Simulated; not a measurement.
# Br_S in Al2HgS4 (I-4), charge +1, part 2 of 2

Aim: the structure, spin and electronic states of Br_S in Al2HgS4 (I-4) with charge +1. The model is a cell of 56 host atoms with 1 S taken out and 1 Br put in.

Plane-wave PAW DFT, PBEsol; relaxation and single points of a defect supercell at fixed charge in a uniform background.

So far: Starting point; Geometry, PBEsol.

### 3. Single point on the relaxed structure

Level of this step: plane-wave PAW DFT, PBEsol; single point of a charged defect supercell on the structure relaxed with PBEsol.

This run also reports how far each state near the gap is spread.

The input, qp1.point/input.yaml:

```yaml
crystal:
  checkpoint: "../qp1.relax.run"
  host: checkpoint
total_charge: 1
basis:
  ecutwfc: 420
  xc_grid: 2
hamiltonian:
  xc: pbesol
kpoints:
  mp_grid: { grid: [1, 1, 1] }
scf:
  occupations: { method: fixed }
  max_iter: 60
output:
  forces: true
  eigenvalues: true
  charged_corrections:
    epsilon: [6.12, 6.12, 5.71]
    static_epsilon: [10.48, 10.48, 9.47]
    defect_position: [0.572681, 0.29873, 0.506774]
  eigenstates: { localisation: true }
  populations: true
  band_densities: [{ bands: [v1, v1] }, { bands: [c1, c1] }]
  write_density: true
  write_potential: true
  volumetric_format: npy
checkpoint:
  read: "../qp1.relax.run"
  write: "../qp1.point.run"
  compress: false
  write_wavefunctions: false
  write_every: 100000
```

The run is started by

```
> dft run input.yaml --threads 4 --pin off --max-ram 6594MiB --backend cpu --events-out ev --progress --plain --runs-dir out
```

Numbers of over 12 decimals in the logs are rounded to 6 here.

The log of the run:

```text
[...]
crystal.checkpoint: the structure is that of <dir>, a `relax` run, at its step 6: its result, under pbesol at a charge of 1 e; 56 atoms read, 0 with a starting moment; crystal.structure_sha256 for this input is
[...]
Crystal: 56 atoms, lattice volume = 1238.615 Å³
Basis set: ecut = 420 eV, 24211 PW (Γ), exchange–correlation on 180×180×180 points (8 copies of the dense FFT grid, shifted against one another)
Bands: 256, of which v1, the nominal top of the filled ones, is band 200 counted from 1 (199 counted from 0)
Symmetry: 1 space group operations
[...]
k-points: 1
[...]
Stability of the state it starts from, as read at its close in the unpolarized treatment: not read negative (Ritz values of 1 − χ₀K, real part plus size of imaginary part, from 1.1 to 1.5, by its mixing steps under no symmetry)
[...]
SCF iter   1: F=—  HF=-147957.127316 eV  |F-HF|=—  |Δ(HF+E_count)|=         —  Δρ=1.44e-6  dr2=4.10e-8  ethr=3.24e-11  ⟨swp⟩=3.0  Hψ=622  notcnv=0
[...]
SCF iter   2: F=-147957.127316 eV  HF=-147957.127316 eV  |F-HF|=6.55e-9  |Δ(HF+E_count)|=   4.66e-9  Δρ=7.51e-7  dr2=1.35e-8  ethr=1.03e-11  ⟨swp⟩=7.0  Hψ=1364  notcnv=0
SCF 1 converged in 2 iterations: F = -147957.127316 eV  dr2 = 1.35e-8
[...]
SCF converged after 2 iterations
Free energy (F): -147957.127316 eV
[...]
Internal energy: -147957.127316 eV  (E = F + TS)
E sigma→0 (E₀):  -147957.127316 eV
Fermi energy:    5.001042 eV
[...]
--- Forces (eV/Å), atoms counted from 1 ---
  atom   1  Al     0.00242835    -0.00003680     0.00545292
  atom   2  Al    -0.00662027    -0.00940978    -0.01259544
  [... 3 atoms left out ...]
  atom   6  S     -0.00066755    -0.00156818    -0.00303071
  [... 7 atoms left out ...]
  atom  14  S      0.00220785    -0.00060808    -0.00028071
  [... 6 atoms left out ...]
  atom  21  S      0.00458047     0.00370678    -0.00035166
  [... 11 atoms left out ...]
  atom  33  S     -0.00023077     0.00092360    -0.00632088
  [... 2 atoms left out ...]
  atom  36  Al     0.00234967     0.00183352    -0.00173720
  atom  37  Al     0.00299972    -0.00649890    -0.00206357
  [... 1 atom left out ...]
  atom  39  Br    -0.01162106     0.00288155    -0.00759644
  [... 1 atom left out ...]
  atom  41  S     -0.00435248     0.00141332     0.00190645
  atom  42  S      0.00641240    -0.00205466    -0.00190775
  [... 9 atoms left out ...]
  atom  52  Hg    -0.01873790    -0.00365578     0.00252490
  [... 4 atoms left out ...]
  max |Σ_I F_I| component: 8.20e-6 eV/Å
[...]
F Makov-Payne    = n/a  (the rows are of the electrons' constant alone; dft place-levels tells what screens the charge)
[...]
--- Band table (eV) ---
[...]
--- Löwdin populations: 56 sites ---
  site symbol       q [e]
     0     Al      2.4635
     1     Al      2.4307
  [... 3 atoms left out ...]
     5      S      6.4420
  [... 7 atoms left out ...]
    13      S      6.4238
  [... 6 atoms left out ...]
    20      S      6.4431
  [... 11 atoms left out ...]
    32      S      6.4218
  [... 2 atoms left out ...]
    35     Al      2.4627
    36     Al      2.4378
  [... 1 atom left out ...]
    38     Br      7.0370
  [... 1 atom left out ...]
    40      S      6.4264
    41      S      6.4231
  [... 9 atoms left out ...]
    51     Hg     18.8578
  [... 4 atoms left out ...]
  spilling = 0.009543 (of n_electrons = 400.000000)
--- Band densities, each state counted as filled ---
  window                                       electrons  max residual (eV)  cut levels
  bands: [v1, v1]                               2.000000             1.6e-9           0
  bands: [c1, c1]                               2.000000             1.2e-4           0
```

Run time: 3 s. Hardware: 4 threads of AMD EPYC 9R45, shared host; peak memory 1.5 GiB; 10 s of CPU time.

States next to the filling edge at the first k-point, on the run's own zero (eigenstates.tsv). The participation number counts the atoms that a state is spread over, of 56; bands count from 0.

| spin | band | energy (eV) | occupation | participation | largest share on | share |
| --- | --- | --- | --- | --- | --- | --- |
| both | 194 | 4.903 | 2.00 | 19.9 | S5 | 0.12 |
| both | 195 | 4.915 | 2.00 | 26.7 | S11 | 0.08 |
| both | 196 | 4.963 | 2.00 | 28.7 | S25 | 0.07 |
| both | 197 | 4.985 | 2.00 | 27.0 | S27 | 0.09 |
| both | 198 | 4.991 | 2.00 | 32.8 | S48 | 0.07 |
| both | 199 | 5.001 | 2.00 | 38.4 | S32 | 0.05 |
| both | 200 | 7.160 | 0.00 | 43.6 | Hg52 | 0.05 |
| both | 201 | 7.651 | 0.00 | 31.7 | Hg52 | 0.09 |
| both | 202 | 7.702 | 0.00 | 33.9 | Hg45 | 0.07 |
| both | 203 | 7.936 | 0.00 | 38.4 | Hg38 | 0.06 |
| both | 204 | 8.351 | 0.00 | 44.2 | Hg52 | 0.07 |

Under PBEsol at the zone centre alone, the highest filled state is spread over 38 of 56 atoms, and the lowest empty one, 2.16 eV above it, is spread over 44 of 56 atoms.

Valence electrons by atom (Löwdin), nearest atoms first, with the excess over far atoms of the same element, which can also hold differences between inequivalent host sites (the log counts sites from 0):

```csv
atom,distance from the centre (Å),electrons,excess
Br39,0.07,7.037,-
Al36,2.46,2.463,0.008
Al37,2.49,2.438,-0.017
Hg52,3.14,18.858,0.038
S6,3.58,6.442,0.010
S21,3.60,6.443,0.011
S33,3.60,6.422,-0.010
S41,3.60,6.426,-0.006
```

Smooth density of the highest filled band in the ab plane at fractional z = 0.501, through the centre, with atoms of S and Al and Hg and Br within 0.45 Å of it.

Ten even steps from '0' (-0.15 × 1e-2 Å⁻³) to '9' (1.03 × 1e-2 Å⁻³), each cell a mean:
```
521111111111111114531111111111111114
111111111111111111111111111111111111
111111111111111111111111111111111111
112222111111111111222111111111111111
430122111111111111221111111111111112
465211111111111111111111111111111112
234311111111111111111111111111111111
111111111111111111111111111111111111
111111111111111111111111111111111111
111111111211111111211111123311211111
211111111101111136631111123421211111
951111111111111112221111112332111115
521111111111111111111111111111111114
111111111111111111111111111111111111
111111111111111111111111111111111111
111111111111111111111111111111111111
110111111111111111111111111111111111
111221111111111111111111111111111111
111111111111111111111111111111111111
111111111111111111111111111111111111
111111111211111111111111111111111111
111111123421111111111111111111111111
211111123521211112211111111100111111
951111112332111126841111111111111114
```
Columns run along a (12.8 Å), rows up along b (12.8 Å). Atoms in or near the plane, at fractional coordinates: S at (0.29, 0.07), Al at (0.25, 0.25), Hg at (0.00, 0.00), S at (0.07, 0.30), S at (0.29, 0.57), Al at (0.25, 0.75), Hg at (0.00, 0.50), S at (0.06, 0.80), S at (0.80, 0.06), Al at (0.77, 0.24), Hg at (0.50, 0.00), Br at (0.57, 0.30), S at (0.80, 0.57), Al at (0.75, 0.75) and more.

Smooth density of the lowest empty band in the ab plane at fractional z = 0.501, through the centre, with atoms of S and Al and Hg and Br within 0.45 Å of it.

Values in units of 1e-2 Å⁻³, 13 rows by 16 columns, each cell a mean:
```
0.6 0.6 0.3 0.2 0.1 0.1 0.2 0.5 0.7 0.7 0.3 0.2 0.1 0.1 0.1 0.3
0.3 0.3 0.1 0.2 0.3 0.2 0.2 0.1 0.3 0.3 0.1 0.2 0.3 0.2 0.1 0.1
0.3 0.7 0.1 0.1 0.4 0.4 0.2 0.1 0.4 0.7 0.1 0.2 0.4 0.4 0.2 0.0
0.1 0.1 0.2 0.3 0.1 0.3 0.3 0.2 0.1 0.2 0.3 0.4 0.1 0.2 0.2 0.1
0.2 0.2 0.3 0.3 0.2 0.3 0.2 0.3 0.4 0.4 0.3 0.3 0.1 0.2 0.1 0.3
0.4 0.3 0.3 0.3 0.3 1.5 0.2 1.4 1.2 0.8 0.3 0.1 0.1 1.0 0.2 0.6
1.4 0.6 0.3 0.2 0.1 0.3 0.1 0.6 0.6 0.8 0.3 0.1 0.1 0.2 0.2 0.6
0.2 0.3 0.2 0.2 0.2 0.1 0.1 0.2 0.2 0.1 0.1 0.1 0.1 0.1 0.2 0.3
0.5 0.9 0.1 0.2 0.4 0.3 0.2 0.1 0.1 0.2 0.1 0.3 0.4 0.4 0.2 0.0
0.1 0.1 0.1 0.2 0.2 0.3 0.2 0.1 0.0 0.1 0.1 0.3 0.3 0.5 0.3 0.1
0.2 0.2 0.3 0.4 0.1 0.1 0.1 0.1 0.1 0.0 0.1 0.3 0.1 0.1 0.2 0.2
0.5 0.3 0.2 0.2 0.2 0.7 0.1 0.5 0.4 0.2 0.2 0.2 0.2 0.7 0.1 0.6
1.2 0.5 0.3 0.1 0.1 0.7 0.2 0.8 1.0 0.5 0.2 0.2 0.1 0.8 0.2 0.6
```
Columns run along a (12.8 Å), rows up along b (12.8 Å). Atoms in or near the plane, at fractional coordinates: S at (0.29, 0.07), Al at (0.25, 0.25), Hg at (0.00, 0.00), S at (0.07, 0.30), S at (0.29, 0.57), Al at (0.25, 0.75), Hg at (0.00, 0.50), S at (0.06, 0.80), S at (0.80, 0.06), Al at (0.77, 0.24), Hg at (0.50, 0.00), Br at (0.57, 0.30), S at (0.80, 0.57), Al at (0.75, 0.75) and more.

Electrostatic potential energy in the ab plane at fractional z = 0.501, through the centre, with atoms of S and Al and Hg and Br within 0.45 Å of it. With pseudopotentials it is smooth inside the atoms' cores, unlike the true potential.

Values in eV, 13 rows by 16 columns, each cell a mean:
```
-30  -4   9  10   9   8   7 -18 -30  -2  10  10   9   8   8 -15
 -3   0   8   7   9  10  10   8  -2   0   8   8   9  10  10   8
-23 -27  -3  -7  -5   6  10   8 -21 -27  -3  -7  -5   6  10   8
  3  -7   3  -6  -8   1   9  10   3  -7   2  -6  -7   0   9  10
 10  10  10   4  -9   2   6   0   5  10  10   5  -7   3   9   9
-10   8  10   0 -28 -21  -5 -37 -30   4  10   2 -27 -22   3 -14
-38  -5  10   9  -1  -2   5 -16 -22   3  10  10  -1  -4   3 -32
 -9   4  10  10  10  10  10   9   6   8  10  10  10  10  10   2
-16 -16   4   1   3   9  10   7 -24 -28   1   3   3   8  10   8
-11 -24  -4  -8  -6   2  10   9 -14 -32  -6  -8  -5  -3   9   9
 10   8   8   0  -6   3   9  10   9   8   8   1  -6  -2   8  10
  6  10  10   2 -21  -9   7   5   7  10  10   3 -21 -10   7   5
-31   1  10   6 -18 -19  -1 -32 -29   2  10   6 -18 -21   1 -30
```
Columns run along a (12.8 Å; values clipped at the 3rd and 97th percentile), rows up along b (12.8 Å). Atoms in or near the plane, at fractional coordinates: S at (0.29, 0.07), Al at (0.25, 0.25), Hg at (0.00, 0.00), S at (0.07, 0.30), S at (0.29, 0.57), Al at (0.25, 0.75), Hg at (0.00, 0.50), S at (0.06, 0.80), S at (0.80, 0.06), Al at (0.77, 0.24), Hg at (0.50, 0.00), Br at (0.57, 0.30), S at (0.80, 0.57), Al at (0.75, 0.75) and more.

### 4. A faulty input

The same state is set up once more, with less care.

The input, qp1.try1/input.yaml:

```yaml
crystal:
  lattice:
    - [-5.50830388, 5.50830388, 10.20565137]
    - [5.50830388, -5.50830388, 10.20565137]
    - [5.50830388, 5.50830388, -10.20565137]
  atoms:
    - { symbol: Al, position: [0.12487433, 0.37466828, 0.25066481] }
    - { symbol: Al, position: [0.24691142, 0.24512432, -0.00555113] }
[... 3 atom lines left out ...]
    - { symbol: S, position: [0.20614457, 0.20566534, 0.27396991] }
[... 5 atom lines left out ...]
    - { symbol: S, position: [0.29516839, 0.06558802, 1.00017832] }
[... 1 atom line left out ...]
    - { symbol: S, position: [0.43180006, 0.43340712, 0.7302439] }
[... 6 atom lines left out ...]
    - { symbol: S, position: [0.43435546, 0.93281027, 0.22959278] }
[... 11 atom lines left out ...]
    - { symbol: S, position: [0.79769017, 0.06418111, 0.50057946] }
    - { symbol: S, position: [0.70352586, 0.19815845, 0.26393981] }
[... 1 atom line left out ...]
    - { symbol: Al, position: [0.62731253, 0.3788793, 0.76919371] }
    - { symbol: Al, position: [0.76639222, 0.24136218, 0.49667156] }
[... 1 atom line left out ...]
    - { symbol: Br, position: [0.57035203, 0.30161332, 0.50315905] }
[... 1 atom line left out ...]
    - { symbol: S, position: [0.70351562, 0.20153595, 0.76961382] }
    - { symbol: S, position: [0.93491626, 0.43290204, 0.7296692] }
[... 9 atom lines left out ...]
    - { symbol: Hg, position: [0.4829488, 0.54342811, 0.48986001] }
[... 3 atom lines left out ...]
    - { symbol: S, position: [0.93259687, 0.9329518, 0.72959419] }
  host:
    repeats: [2, 2, 2]
    atoms:
      - { symbol: Al, position: [0.25, 0.75, 0.5] }
      - { symbol: Al, position: [0.5, 0.5, 0.0] }
      - { symbol: Hg, position: [0.0, 0.0, 0.0] }
      - { symbol: S, position: [0.13477846, 0.59156487, 0.00103589] }
      - { symbol: S, position: [0.59052898, 0.13374256, 0.99896411] }
      - { symbol: S, position: [0.40843513, 0.40947102, 0.54321358] }
      - { symbol: S, position: [0.86625744, 0.86522154, 0.45678642] }
total_charge: 1
basis:
  ecutwfc: 420
  xc_grid: 2
hamiltonian:
  xc: pbesol
  hubbard: { sites: [{ species: Al, l: f, u_eff: 4.0 }] }
kpoints:
  mp_grid: { grid: [1, 1, 1] }
scf:
  occupations: { method: fixed }
  max_iter: 75
output:
  forces: true
  eigenvalues: true
  charged_corrections:
    epsilon: [6.12, 6.12, 5.71]
    static_epsilon: [10.48, 10.48, 9.47]
    defect_position: [0.572681, 0.29873, 0.506774]
```

The log of the run:

```text
Error: inconsistent input (hamiltonian.hubbard.sites[].l, hamiltonian.hubbard.sites[].shell): the file of Al doesn't list 4f, and it can't be added: PBE doesn't bind the shell 4f of the free atom, whose level lies at +1.02 eV. [...]
```

The job ended after 0.1 s (4 threads; peak memory 0.11 GiB).

The input was rejected at the start.

The program's message: “Error: inconsistent input (hamiltonian.hubbard.sites[].l, hamiltonian.hubbard.sites[].shell): the file of Al doesn't list 4f, and it can't be added: PBE doesn't bind the shell 4f of the free atom, who …”

The fault put into the input: a U on a shell that isn't there.

What was changed: hamiltonian.hubbard = {"sites": [{"species": "Al", "l": "f", "u_eff": 4.0}]}.

### 5. A variation

A result that moves with a numerical setting isn't converged in it, so settings are changed against the first run's last step.

qp1.try2/input.yaml, as its differences from qp1.try1/input.yaml of step 4:

```diff
@@ -43,3 +43,3 @@
 basis:
-  ecutwfc: 420
+  ecutwfc: "58.8 Ry"
   xc_grid: 2
@@ -47,3 +47,2 @@
   xc: pbesol
-  hubbard: { sites: [{ species: Al, l: f, u_eff: 4.0 }] }
 kpoints:
@@ -52,3 +51,3 @@
   occupations: { method: fixed }
-  max_iter: 75
+  max_iter: 60
 output:
```

The log of the run:

```text
[...]
Crystal: 56 atoms, lattice volume = 1238.615 Å³
Basis set: ecut = 800.014756 eV, 63683 PW (Γ), exchange–correlation on 240×240×240 points (8 copies of the dense FFT grid, shifted against one another)
Bands: 256, of which v1, the nominal top of the filled ones, is band 200 counted from 1 (199 counted from 0)
Symmetry: 1 space group operations
[...]
k-points: 1
[...]
SCF iter   1: F=—  HF=-147957.412438 eV  |F-HF|=—  |Δ(HF+E_count)|=         —  Δρ=5.96e-3  dr2=8.48e-1  ethr=1.77e-3  ⟨swp⟩=5.0  Hψ=884  notcnv=0  defer=54
[...]
SCF iter   3: F=—  HF=-147957.163435 eV  |F-HF|=—  |Δ(HF+E_count)|=   1.26e-2  Δρ=6.22e-4  dr2=6.47e-3  ethr=1.72e-5  ⟨swp⟩=3.0  Hψ=361  notcnv=0  defer=30
automatic band count: iteration 3 solves 232 bands in place of 256: the levels show a gap, and the empty bands left out lie too high to hold charge; the band table lists the bands solved (type scf.n_extra_bands for more)
SCF iter   4: F=—  HF=-147957.163388 eV  |F-HF|=—  |Δ(HF+E_count)|=   4.74e-5  Δρ=1.25e-4  dr2=2.55e-4  ethr=1.62e-6  ⟨swp⟩=3.0  Hψ=582  notcnv=0  defer=30
[...]
SCF iter   8: F=-147957.163312 eV  HF=-147957.163312 eV  |F-HF|=2.53e-9  |Δ(HF+E_count)|=   2.77e-8  Δρ=1.01e-6  dr2=1.94e-8  ethr=2.50e-11  ⟨swp⟩=16.0  Hψ=1235  notcnv=0
SCF 1 converged in 8 iterations: F = -147957.163312 eV  dr2 = 1.94e-8
[...]
SCF converged after 8 iterations
Free energy (F): -147957.163312 eV
[...]
Internal energy: -147957.163312 eV  (E = F + TS)
E sigma→0 (E₀):  -147957.163312 eV
Fermi energy:    5.000889 eV
[...]
--- Forces (eV/Å), atoms counted from 1 ---
  atom   1  Al     0.00244052    -0.00002117     0.00549073
  atom   2  Al    -0.00659458    -0.00938103    -0.01256623
  [... 3 atoms left out ...]
  atom   6  S     -0.00080173    -0.00187692    -0.00332280
  [... 7 atoms left out ...]
  atom  14  S      0.00230390    -0.00029280    -0.00053505
  [... 6 atoms left out ...]
  atom  21  S      0.00471608     0.00404352    -0.00066586
  [... 11 atoms left out ...]
  atom  33  S     -0.00055030     0.00104199    -0.00599180
  [... 2 atoms left out ...]
  atom  36  Al     0.00231539     0.00176081    -0.00166733
  atom  37  Al     0.00303009    -0.00658971    -0.00212211
  [... 1 atom left out ...]
  atom  39  Br    -0.01159094     0.00312028    -0.00760424
  [... 1 atom left out ...]
  atom  41  S     -0.00444494     0.00108499     0.00163143
  atom  42  S      0.00651801    -0.00173240    -0.00220500
  [... 9 atoms left out ...]
  atom  52  Hg    -0.01860978    -0.00375342     0.00264436
  [... 4 atoms left out ...]
  max |Σ_I F_I| component: 6.97e-6 eV/Å
[...]
--- Band table (eV) ---
[...]
```

The job ended after 9.5 s (4 threads; peak memory 3.2 GiB).

In the SCF lines HF is the Harris–Foulkes energy and dr2 the Hartree energy of the density residual, in eV; the loop may stop once dr2 is under the threshold and the program's other checks hold. Hψ counts applications of the Hamiltonian.

The change under test: basis.ecutwfc = "58.8 Ry" (was 420). Keys that steer the run, such as step limits, occupations and the start, can differ too, as the input shows.

The energy moves by -0.036 eV against the sound run on this structure.

From the caveats of place-levels on the PBEsol run of this state at the zone centre alone, each cut to its opening words:

- charge +1: how wide its charge is, is not read beside other atoms or cores, and a band state would take no correction
- charge +1: its only k-point is the zone centre, where a defect's energies can be off by tenths of an eV or more
- charge +1: its displacements don't fall off away from the defect: farther atoms stand 0.037 Å off the host's places

### 6. Outcome

```json
{
 "charge": "+1",
 "total moment": "none, the run has no spin polarisation",
 "energy gained in the first finished relaxation of this state as set up": "1.46 eV, from the randomly displaced start",
 "largest displacement from the ideal sites": "0.61 Å",
 "neighbours of Br39": "Al 2.47, Al 2.48, Hg 3.09, S 3.62, S 3.62, S 3.64, S 3.64, S 3.66 Å",
 "correction by place-levels, image charge and alignment (PBEsol)": "0.22 eV",
 "move of Br39 off its site": "0.07 Å",
 "highest filled state at the first k-point": "spread over 38 of 56 atoms",
 "lowest empty state at the first k-point": "2.16 eV above it, spread over 44 of 56 atoms"
}
```

What this shows: At charge +1 the cell relaxes by 1.46 eV from its start (a figure that depends in part on that start) in its first finished relaxation; after the last one (PBEsol) atoms stand up to 0.61 Å from the ideal sites; at the first k-point the highest filled state is spread over 38 of 56 atoms and the lowest empty one lies 2.16 eV above it. place-levels (PBEsol) holds charge +1 at 0 μB, and puts (+1/0) at 1.95 eV above the valence top, with a gap of 2.14 eV. The energy fell by 1.465 eV from the randomly displaced start; against the sites as typed, Hg52 ends farthest off, by 0.61 Å, once the mean shift is taken out. Keep in mind: sampling at the zone centre alone can move energies of charged and open-shell states by tenths of an eV or more in cells of this size; PBEsol makes the gap too small and tends to spread out bound carriers; spin–orbit coupling, which can matter with heavy atoms, is left out.

[Logs are printed without paths, hosts, clocks, repeated set-up lines and the standing remarks that a program may print on its own settings, such as how far it seeks lower states.]

[Hosts, paths, dates, database ids (printed as entryN), source tags and the programs' standing remarks are cut or masked in the printed files.]

[A defect's name tells the site on which it was built; relaxed atoms can leave that site.]

[For some hosts the program warned that the k-mesh of the response run may be too coarse for force constants and the static dielectric constant; such warnings are not shown here.]
